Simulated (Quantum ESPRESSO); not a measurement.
**LiH (Fm-3m): potentials for phonons**

Wanted: the same phonon run on LiH (Fm-3m) at several levels.

Program: Quantum ESPRESSO 7.5. Level of theory: DFT LDA, scalar-relativistic, plane waves, PseudoDojo norm-conserving pseudopotentials. Results are calculated unless marked as measured.

The database entry behind the starting cell differs from later determinations by our own check (the deuteride, about 0.2 % short), so it need not match the best structure at ambient conditions.

## Step 1: Starting point

The structure is cubic, space group Fm-3m (No. 225). Conventional cell: a = 4.074 Å, b = 4.074 Å, c = 4.074 Å, α = 90.00°, β = 90.00°, γ = 90.00°. Nearest to Li lie 6 H at 2.04 Å. Nearest to H lie 6 Li at 2.04 Å. Farther neighbours are not listed.

## Step 2: A probe with smearing

A cheap run with smearing and empty bands tells whether the crystal has a gap, which decides between fixed occupations and smearing later on.

Contents of probe.in:

```
&control
   calculation = 'scf'
   prefix = 'x'
   outdir = './tmp'
   pseudo_dir = './pseudo'
   tprnfor = .true.
   tstress = .true.
   verbosity = 'high'
/
&system
   ibrav = 0
   nat = 2
   ntyp = 2
   ecutwfc = 74.0
   occupations = 'smearing'
   smearing = 'gaussian'
   degauss = 0.01
/
&electrons
   conv_thr = 1.0d-07
   mixing_beta = 0.7
   electron_maxstep = 100
/
ATOMIC_SPECIES
 Li      6.9400  Li.upf
 H       1.0080  H.upf
CELL_PARAMETERS angstrom
     0.000000000    2.036750000    2.036750000
     2.036750000    0.000000000    2.036750000
     2.036750000    2.036750000    0.000000000
ATOMIC_POSITIONS crystal
 Li     0.000000000   0.000000000   0.000000000
 H      0.500000000   0.500000000   0.500000000
K_POINTS automatic
 8 8 8 0 0 0
```

The run is started by

```console
OMP_NUM_THREADS=1 mpirun -n 4 pw.x -nk 4 -in probe.in > probe.out
```

The log of the run:

```text
[banners, grids, parts of the stress and lines that vanish by symmetry left out]
Program PWSCF v.7.5
     Message from routine setup:
     using ibrav=0 with symmetry is DISCOURAGED, use correct ibrav instead
[...]
kinetic-energy cutoff     =      74.0000  Ry
     charge density cutoff     =     296.0000  Ry
     scf convergence threshold =      1.0E-07
[...]
Exchange-correlation= SLA  PW   NOGX NOGC
                           (   1   4   0   0   0   0   0)
[...]
48 Sym. Ops., with inversion, found
[...]
(     0          1          0      )
                  (     0          0          1      )
[...]
( -0.0000000  1.0000000  0.0000000 )
                  ( -0.0000000  0.0000000  1.0000000 )
[...]
(     1          0         -1      )
                  (     0          0         -1      )
[...]
(  0.0000000 -1.0000000 -0.0000000 )
[...]
(    -1          1          0      )
                  (     0          1         -1      )
[...]
( -1.0000000  0.0000000 -0.0000000 )
                  ( -0.0000000  1.0000000 -0.0000000 )
[...]
number of k points=    29  Gaussian smearing, width (Ry)=  0.0100
[...]
End of self-consistent calculation
[...]
the Fermi energy is     1.4755 ev
!    total energy              =     -15.44805757 Ry
[...]
convergence has been achieved in   4 iterations
[...]
atom    1 type  1   force =    -0.00000000    0.00000000    0.00000000
     atom    2 type  2   force =     0.00000000   -0.00000000   -0.00000000
[...]
Total force =     0.000000     Total SCF correction =     0.000000
[...]
total   stress  (Ry/bohr**3)                   (kbar)     P=      -41.00
[...]
XML data file, charge density, pseudopotentials, collected wavefunctions

   JOB DONE.
```

The job ended after 1.2 s (4 MPI ranks of Arm Neoverse V1, shared host).

This step gave:

```
volume per atom   : 8.449 Å³
pressure          : -4.1 GPa
gap on the k-mesh : 2.660 eV
```

A gap of 2.7 eV opens on this mesh, so the crystal is taken as an insulator; the start stands at -4.1 GPa.

## Step 3: Relaxation

The relaxation runs at a cutoff a fifth above that of the response, since stress converges more slowly with the basis than frequencies do. Forces and stress are brought to rest with tight thresholds.

Contents of relax.in:

```
&control
   calculation = 'vc-relax'
   prefix = 'x'
   outdir = './tmp'
   pseudo_dir = './pseudo'
   tprnfor = .true.
   tstress = .true.
   forc_conv_thr = 2.0d-05
   etot_conv_thr = 1.0d-07
   nstep = 40
/
&system
   ibrav = 0
   nat = 2
   ntyp = 2
   ecutwfc = 89
   occupations = 'fixed'
   nbnd = 4
/
&electrons
   conv_thr = 1.0d-11
   mixing_beta = 0.7
   electron_maxstep = 100
/
&ions
/
&cell
   press_conv_thr = 0.2
/
ATOMIC_SPECIES
 Li      6.9400  Li.upf
 H       1.0080  H.upf
CELL_PARAMETERS angstrom
     0.000000000    2.036750000    2.036750000
     2.036750000    0.000000000    2.036750000
     2.036750000    2.036750000    0.000000000
ATOMIC_POSITIONS crystal
 Li     0.000000000   0.000000000   0.000000000
 H      0.500000000   0.500000000   0.500000000
K_POINTS automatic
 8 8 8 0 0 0
```

The run is started by

```console
OMP_NUM_THREADS=1 mpirun -n 4 pw.x -nk 4 -in relax.in > relax.out
```

The log of the run:

```text
[banners, grids, parts of the stress and lines that vanish by symmetry left out]
[banner, memory and clock lines left out]
Program PWSCF v.7.5

[...]
kinetic-energy cutoff     =      89.0000  Ry
     charge density cutoff     =     356.0000  Ry
     scf convergence threshold =      1.0E-11
[...]
energy convergence thresh.=      1.0E-07
     force convergence thresh. =      2.0E-05
     press convergence thresh. =      2.0E-01
     Exchange-correlation= SLA  PW   NOGX NOGC
                           (   1   4   0   0   0   0   0)
[...]
48 Sym. Ops., with inversion, found
[...]
number of k points=    29
[...]
End of self-consistent calculation
[...]
highest occupied, lowest unoccupied level (ev):     0.3802    3.0396
!    total energy              =     -15.44807593 Ry
[...]
convergence has been achieved in   6 iterations
[...]
atom    1 type  1   force =     0.00000000   -0.00000000   -0.00000000
     atom    2 type  2   force =    -0.00000000    0.00000000    0.00000000
     Total force =     0.000000     Total SCF correction =     0.000000
[...]
total   stress  (Ry/bohr**3)                   (kbar)     P=      -40.70
[...]
number of bfgs steps    =   0
[...]
CELL_PARAMETERS (angstrom)
[...]
ATOMIC_POSITIONS (crystal)
Li              -0.0000000000       -0.0000000000        0.0000000000
H                0.5000000000        0.5000000000        0.5000000000
[...]
New effective cutoffs (rho, wfc):  359.39   90.23
[...]
End of self-consistent calculation
[...]
highest occupied, lowest unoccupied level (ev):     0.4858    3.1277
!    total energy              =     -15.44868168 Ry
[...]
convergence has been achieved in   4 iterations
[...]
atom    1 type  1   force =     0.00000000    0.00000000    0.00000000
     atom    2 type  2   force =     0.00000000    0.00000000    0.00000000
     Total force =     0.000000     Total SCF correction =     0.000000
[...]
total   stress  (Ry/bohr**3)                   (kbar)     P=      -35.03
[...]
number of bfgs steps    =   1
[...]
WARNING: bfgs curvature condition failed, Theta= 0.943
[...]
CELL_PARAMETERS (angstrom)
[...]
ATOMIC_POSITIONS (crystal)
Li              -0.0000000000       -0.0000000000        0.0000000000
H                0.5000000000        0.5000000000        0.5000000000
[...]
New effective cutoffs (rho, wfc):  367.02   92.14
[...]
End of self-consistent calculation
[...]
highest occupied, lowest unoccupied level (ev):     0.6501    3.2640
!    total energy              =     -15.44939804 Ry
[...]
convergence has been achieved in   5 iterations
[...]
atom    1 type  1   force =     0.00000000   -0.00000000   -0.00000000
     atom    2 type  2   force =    -0.00000000    0.00000000    0.00000000
     Total force =     0.000000     Total SCF correction =     0.000000
[...]
total   stress  (Ry/bohr**3)                   (kbar)     P=      -25.57
[...]
number of bfgs steps    =   2
[...]
CELL_PARAMETERS (angstrom)
[...]
ATOMIC_POSITIONS (crystal)
[...]
New effective cutoffs (rho, wfc):  378.93   95.13
[...]
End of self-consistent calculation
[...]
Total force =     0.000000     Total SCF correction =     0.000000
[...]
total   stress  (Ry/bohr**3)                   (kbar)     P=       -8.99
[...]
number of bfgs steps    =   3
[...]
CELL_PARAMETERS (angstrom)
[...]
ATOMIC_POSITIONS (crystal)
[...]
New effective cutoffs (rho, wfc):  385.31   96.73
[...]
End of self-consistent calculation
[...]
highest occupied, lowest unoccupied level (ev):     1.0518    3.5936
!    total energy              =     -15.45007523 Ry
[...]
convergence has been achieved in   5 iterations
[...]
atom    1 type  1   force =     0.00000000    0.00000000    0.00000000
     atom    2 type  2   force =     0.00000000   -0.00000000   -0.00000000
     Total force =     0.000000     Total SCF correction =     0.000000
[...]
total   stress  (Ry/bohr**3)                   (kbar)     P=        0.83
[...]
number of bfgs steps    =   4
[...]
CELL_PARAMETERS (angstrom)
[...]
ATOMIC_POSITIONS (crystal)
[...]
New effective cutoffs (rho, wfc):  384.77   96.60
[...]
End of self-consistent calculation
[...]
highest occupied, lowest unoccupied level (ev):     1.0398    3.5838
!    total energy              =     -15.45007581 Ry
[...]
convergence has been achieved in   4 iterations
[...]
atom    1 type  1   force =     0.00000000   -0.00000000   -0.00000000
     atom    2 type  2   force =    -0.00000000    0.00000000    0.00000000
     Total force =     0.000000     Total SCF correction =     0.000000
[...]
total   stress  (Ry/bohr**3)                   (kbar)     P=       -0.02
[...]
number of bfgs steps    =   5
[...]
small trust_radius: resetting bfgs history
[...]
CELL_PARAMETERS (angstrom)
[...]
ATOMIC_POSITIONS (crystal)
[...]
New effective cutoffs (rho, wfc):  384.77   96.60
[...]
End of self-consistent calculation
[...]
highest occupied, lowest unoccupied level (ev):     1.0399    3.5839
!    total energy              =     -15.45007581 Ry
[...]
convergence has been achieved in   2 iterations
[...]
atom    1 type  1   force =     0.00000000    0.00000000    0.00000000
     atom    2 type  2   force =     0.00000000    0.00000000    0.00000000
     Total force =     0.000000     Total SCF correction =     0.000000
[...]
total   stress  (Ry/bohr**3)                   (kbar)     P=       -0.02
[...]
bfgs converged in   7 scf cycles and   6 bfgs steps
[...]
End of BFGS Geometry Optimization
     Final enthalpy           =     -15.4500758138 Ry
     File ./tmp/x.bfgs deleted, as requested
[...]
CELL_PARAMETERS (angstrom)
[...]
ATOMIC_POSITIONS (crystal)
Li              -0.0000000000        0.0000000000        0.0000000000
H                0.5000000000        0.5000000000        0.5000000000
[...]
Final scf calculation at the relaxed structure.
[...]
kinetic-energy cutoff     =      89.0000  Ry
     charge density cutoff     =     356.0000  Ry
     scf convergence threshold =      1.0E-13
[...]
press convergence thresh. =      2.0E-01
     Exchange-correlation= SLA  PW   NOGX NOGC
                           (   1   4   0   0   0   0   0)
[...]
48 Sym. Ops., with inversion, found
[...]
number of k points=    29
[...]
End of self-consistent calculation
[...]
highest occupied, lowest unoccupied level (ev):     1.0399    3.5839
!    total energy              =     -15.45007246 Ry
[...]
convergence has been achieved in   8 iterations
[...]
atom    1 type  1   force =    -0.00000000    0.00000000    0.00000000
     atom    2 type  2   force =     0.00000000   -0.00000000   -0.00000000
     Total force =     0.000000     Total SCF correction =     0.000000
[...]
total   stress  (Ry/bohr**3)                   (kbar)     P=       -0.02
[...]
XML data file, charge density, pseudopotentials, collected wavefunctions
```

The job ended after 5.4 s (4 MPI ranks).

The steps of the relaxation:

```
step  energy less that of the first step (eV)  largest force (eV/Å)  pressure (GPa)  volume (Å³)
   1                                   0.0000                0.0000           -4.07        16.90
   2                                  -0.0082                0.0000           -3.50        16.55
   3                                  -0.0180                0.0000           -2.56        16.04
   4                                  -0.0262                0.0000           -0.90        15.29
   5                                  -0.0272                0.0000            0.08        14.91
   6                                  -0.0272                0.0000            0.00        14.94
   7                                  -0.0272                0.0000            0.00        14.94
   8                                  -0.0272                0.0000            0.00        14.94
```

| conventional cell, symmetrised | before | after | change |
| --- | --- | --- | --- |
| a (Å) | 4.074 | 3.910 | -4.0 % |
| b (Å) | 4.074 | 3.910 | -4.0 % |
| c (Å) | 4.074 | 3.910 | -4.0 % |
| volume (Å³/atom) | 8.45 | 7.47 | -11.6 % |

Final coordinates:

```
CELL_PARAMETERS angstrom
0.00000 1.95481 1.95481
1.95481 0.00000 1.95481
1.95481 1.95481 0.00000
ATOMIC_POSITIONS crystal
Li 0.00000 0.00000 0.00000
H 0.50000 0.50000 0.50000
```

The last row of the table of steps is pw.x's closing run on a basis chosen anew for the final cell, so its energy can jump.

Numbers from this step:

```
volume per atom   : 7.470 Å³
pressure          : -0.002 GPa
gap on the k-mesh : 2.544 eV
```

The volume changes by -11.6 % from the cell with which this run began.

## Step 4: Ground state

Perturbation theory inherits every error of the wavefunctions, so the threshold is set near the limit of the arithmetic. With a gap, occupations are fixed, which also allows the response to an electric field.

Contents of scf.in:

```
&control
   calculation = 'scf'
   prefix = 'x'
   outdir = './tmp'
   pseudo_dir = './pseudo'
   tprnfor = .true.
   tstress = .true.
/
&system
   ibrav = 0
   nat = 2
   ntyp = 2
   ecutwfc = 74.0
   occupations = 'fixed'
   nbnd = 4
/
&electrons
   conv_thr = 1.0d-12
   mixing_beta = 0.7
   electron_maxstep = 100
/
ATOMIC_SPECIES
 Li      6.9400  Li.upf
 H       1.0080  H.upf
CELL_PARAMETERS angstrom
     0.000000000    1.954808807    1.954808807
     1.954808807    0.000000000    1.954808807
     1.954808807    1.954808807    0.000000000
ATOMIC_POSITIONS crystal
 Li     0.000000000   0.000000000   0.000000000
 H      0.500000000   0.500000000   0.500000000
K_POINTS automatic
 8 8 8 0 0 0
```

The run is started by

```console
OMP_NUM_THREADS=1 mpirun -n 4 pw.x -nk 4 -in scf.in > scf.out
```

The log of the run:

```text
[banners, grids, parts of the stress and lines that vanish by symmetry left out]
[banner, memory and clock lines left out]
Program PWSCF v.7.5

[...]
kinetic-energy cutoff     =      74.0000  Ry
     charge density cutoff     =     296.0000  Ry
     scf convergence threshold =      1.0E-12
[...]
Exchange-correlation= SLA  PW   NOGX NOGC
                           (   1   4   0   0   0   0   0)
[...]
48 Sym. Ops., with inversion, found
[...]
number of k points=    29
[...]
End of self-consistent calculation
[...]
highest occupied, lowest unoccupied level (ev):     1.0399    3.5839
!    total energy              =     -15.45005461 Ry
[...]
convergence has been achieved in   8 iterations
[...]
atom    1 type  1   force =     0.00000000    0.00000000    0.00000000
     atom    2 type  2   force =    -0.00000000   -0.00000000   -0.00000000
     Total force =     0.000000     Total SCF correction =     0.000000
[...]
total   stress  (Ry/bohr**3)                   (kbar)     P=       -0.41
[...]
XML data file, charge density, pseudopotentials, collected wavefunctions
```

It took 1.2 s on 4 MPI ranks.

This step gave:

```yaml
pressure: -0.04100 GPa
```

The cell stands at -0.041 GPa, close enough for phonons.

[end of part 1 of 3]

[Host names and launcher messages were left out of these logs when they were recorded.]

[Logs are printed without paths, hosts, clocks, repeated set-up lines and the standing remarks that a program may print on its own settings, such as how far it seeks lower states.]

[Hosts, paths, dates, database ids (printed as entryN), source tags and the programs' standing remarks are cut or masked in the printed files.]
